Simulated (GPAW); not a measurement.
# LiTaO3 (R3c): G0W0 with GPAW, start to end, part 2 of 2

Aim: the G0W0 gap of LiTaO3 (R3c) on LDA, step by step.

GPAW 26.7.0; LDA and many-body steps on it, plane waves. Known limits of the many-body steps: not at the basis limit; no spin-orbit coupling.

So far. Step 3 (Bands along the symmetry lines): The gap is 3.751 eV, +0.001 eV from the run before at this level. Step 4 (Empty states on the mesh, 4×4×4 mesh, 94 bands): On this mesh the gap is 3.771 eV.

**5. Screening and self-energy, 4×4×4 mesh, 84 bands, screening to 50 eV**

Now the one-shot GW correction: screening in the RPA, then the self-energy of the levels asked for.

This step: G0W0 on LDA, plane waves, PAW.

Contents of run.py:

```python
import json
import numpy as np
from gpaw.mpi import world
from gpaw.response.g0w0 import G0W0

gw = G0W0('full.gpw',
    filename='gw',
    kpts=[0],
    bands=(30, 34),
    ecut=50,
    nbands=84,
    integrate_gamma='WS',
    ppa=True)
gw.calculate()
res = {mode: {k: v for k, v in r.items() if k != 'sigma_eskwn'}
       for mode, r in gw.all_results.items()}

if world.rank == 0:
    with open('result.json', 'w') as f:
        json.dump(res, f, default=lambda x: x.tolist())
```

The run is started by

```sh
mpirun -n 4 gpaw python run.py
```

Numbers of over 12 decimals in the logs are rounded to 6 here.

Output:

```text
Using integrator: PointIntegrator
FrequencyGridDescriptor(from 0.000+0.000j to 0.000+27.211j eV, 2 points)
Nonperiodic BCs:  [False False False]
Using integrator: PointIntegrator
FrequencyGridDescriptor(from 0.000+0.000j to 0.000+27.211j eV, 2 points)
Nonperiodic BCs:  [False False False]
  ___  _ _ _
 |   || | | |
 | | || | | |
 |__ ||_____|
 |___|

BZ k-points: Symmetries present (total): 3

  [... matrices ...]
64 k-points: 4 x 4 x 4 Monkhorst-Pack grid + [1/8,1/8,1/8]
14 k-points in the irreducible part of the Brillouin zone
       k-points in crystal coordinates                weights
   0:     0.00000000    0.00000000    0.00000000          1/64
   1:     0.25000000    0.00000000   -0.25000000          6/64
   2:     0.25000000    0.00000000    0.00000000          6/64
   3:     0.25000000    0.25000000   -0.25000000          6/64
   4:     0.25000000    0.25000000    0.00000000          6/64
   5:     0.25000000    0.25000000    0.25000000          2/64
   6:     0.50000000    0.00000000    0.00000000          3/64
   7:     0.50000000    0.00000000    0.25000000          6/64
   8:     0.50000000    0.25000000   -0.25000000          6/64
   9:     0.50000000    0.25000000    0.00000000          6/64
          ...
  13:     0.50000000    0.50000000    0.50000000          1/64

Distributing spins, k-points and bands (1 x 1 x 4) over 4 processes
Number of blocks: 1

Quasi particle states:
k-points (IBZ indices): [0]
Band range: (30, 34)
  [... matrices ...]
Computational parameters:
Plane wave cut-off: 50 eV
Number of bands: 84
Coulomb cutoff: None
Broadening: 0.1 eV

fxc modes: GW
Kernel: RPA
Using Godby-Needs plasmon-pole approximation:
  Fitting energy: i*E0, E0 = 1.000 Hartree
Summing all q:

Calculating screened Coulomb potential
No Coulomb truncation
FrequencyGridDescriptor(from 0.000+0.000j to 0.000+27.211j eV, 2 points)
Removing empty qpoint cache files...

Calculating chi0 body with:
    Ground state adapter containing:
    Number of spins: 1
    Number of kpoints: 64
    Number of irreducible kpoints: 14
    Number of completely occupied states: 32
    Number of partially occupied states: 32
    Occupied states memory: 16.0 M / cpu

    Linear response parametrization:
    q_c: [0.0, 0.0, 0.0]
    Number of frequency points: 2
    Planewave cutoff: 50.0
    Number of bands: 84
    Number of planewaves: 77
    Broadening (eta): 1e-06
    comm.size: 4
    kncomm.size: 4
    blockcomm.size: 1

    Memory estimate of potentially large arrays:
        chi0_wGG: 0.180939 M / cpu
Integrating chi0 body.

Symmetries of q_c:
    Direct symmetries (Uq -> q): 3
    Indirect symmetries (TUq -> q): 3
In total 6 allowed symmetries.

  [... matrices ...]
14 groups of equivalent kpoints. 78.125% reduction.

Integral kind: response function
Integrating chi0 head and wings.

Symmetries of q_c:
    Direct symmetries (Uq -> q): 3
    Indirect symmetries (TUq -> q): 3
In total 6 allowed symmetries.

  [... matrices ...]
14 groups of equivalent kpoints. 78.125% reduction.

Integral kind: response function wings

Calculating chi0 body with:
    Ground state adapter containing:
    Number of spins: 1
    Number of kpoints: 64
    Number of irreducible kpoints: 14
    Number of completely occupied states: 32
    Number of partially occupied states: 32
    Occupied states memory: 16.0 M / cpu

    Linear response parametrization:
[... the further q-points ...]

Results:
f:      Occupation numbers
eps:     KS-eigenvalues [eV]
vxc:     KS vxc [eV]
exx:     Exact exchange [eV]
sigma:   Self-energies [eV]
dsigma:  Self-energy derivatives
Z:       Renormalization factors
qp:      QP-energies [eV]

k-point 0 (0): (0.000, 0.000, 0.000)                GW
band       f     eps     vxc     exx   sigma  dsigma       Z      qp
                                                                   GW
  30   1.000   4.025 -20.916 -25.819   4.949  -0.279   0.782   4.062
  31   1.000   4.025 -20.916 -25.819   4.949  -0.279   0.782   4.062
  32   0.000   7.796 -19.591 -13.654  -3.377  -0.203   0.832   9.925
  33   0.000   7.796 -19.591 -13.654  -3.377  -0.203   0.832   9.925
```

Wall time 85 s (4 MPI ranks of Intel Xeon 6975P-C (Granite Rapids), shared host); peak memory 2.4 GiB; 5.7 min of CPU time.

This step gave:

```yaml
g0w0_gap_on_the_points_computed: 5.864 eV
least_direct_g0w0_gap_on_the_computed_points: 5.864 eV
z_at_the_valence_top: 0.7816
z_at_the_conduction_bottom: 0.8316
starting_gap_on_the_mesh: 3.771 eV
k_of_the_valence_top: 0, 0, 0
k_of_the_conduction_bottom: 0, 0, 0
```

The gap on the mesh goes from 3.77 eV to 5.86 eV, a correction of +2.09 eV. The start differs from the 3.75 eV found before because the two sample other k points.

Limits: finite bands, cutoff and mesh; no spin-orbit coupling. v1 is the top filled band, c1 the lowest empty one. Levels before and after the correction, in eV, zero at the valence-band top of each column:

```tsv
	conduction bottom	valence top
Kohn-Sham	3.77	0.00
G0W0	5.86	0.00
```

```tsv
	level	energy (eV)
Kohn-Sham	Γ v2-v1	0.000
Kohn-Sham	Γ c1-c2	3.771
G0W0	Γ v2-v1	0.000
G0W0	Γ c1-c2	5.864
```

**6. Where the time went**

Times are wall times on 4 MPI ranks of Intel Xeon 6975P-C (Granite Rapids), shared host, good to a factor of about two.

```tsv
step	time	share	memory (GiB)
ground state	39 s	22 %	1.1
bands along the symmetry lines	29 s	16 %	1.2
empty states on the mesh	24 s	13 %	1.2
screening and self-energy	85 s	48 %	2.4
```

**7. What came out**

* LDA gap: 3.75 eV, indirect (only 21 meV under the direct gap)
* G0W0 gap on the mesh: 5.86 eV
* G0W0 gap over the zone (rigid shift): 5.84 eV
* GW settings: 4×4×4 mesh, 84 bands, screening to 50 eV, Godby-Needs plasmon pole
* known limits: not at the basis limit; no spin-orbit coupling

In words: G0W0 moves the gap on the mesh from 3.77 eV to 5.86 eV (+2.09 eV), with Z of 0.78 and 0.83 at the edges. The mesh misses the band edges by 0.02 eV in all; a rigid shift gives 5.84 eV for the zone. Only 1 of the mesh's irreducible points was corrected, so a valley elsewhere could overtake. The dearest step here is «screening and self-energy». Bands and cutoff are finite, so the gap is not at the basis limit. The miss can reach some tenths of an eV and take either sign; the mesh is an error of its own. These stock PAW sets were not made for GW; the filled d or f shell of Ta lies in the frozen core, which bears on start and correction. In the G0W0 run levels were corrected at 1 k point alone, so a gap called «on the mesh» is the least over those, and an edge elsewhere would be missed. The many-body steps are scalar-relativistic: spin-orbit coupling is not in them.

[Paths, hosts, dates, memory and timing lines, banners, echoed tables and standing remarks are left out of the program output.]

[Logs are printed without paths, hosts, clocks, repeated set-up lines and the standing remarks that a program may print on its own settings, such as how far it seeks lower states.]

[Runs of the session that timed out or met a known fault of the program may be left out.]

[Hosts, paths, dates, database ids (printed as entryN), source tags and the programs' standing remarks are cut or masked in the printed files.]
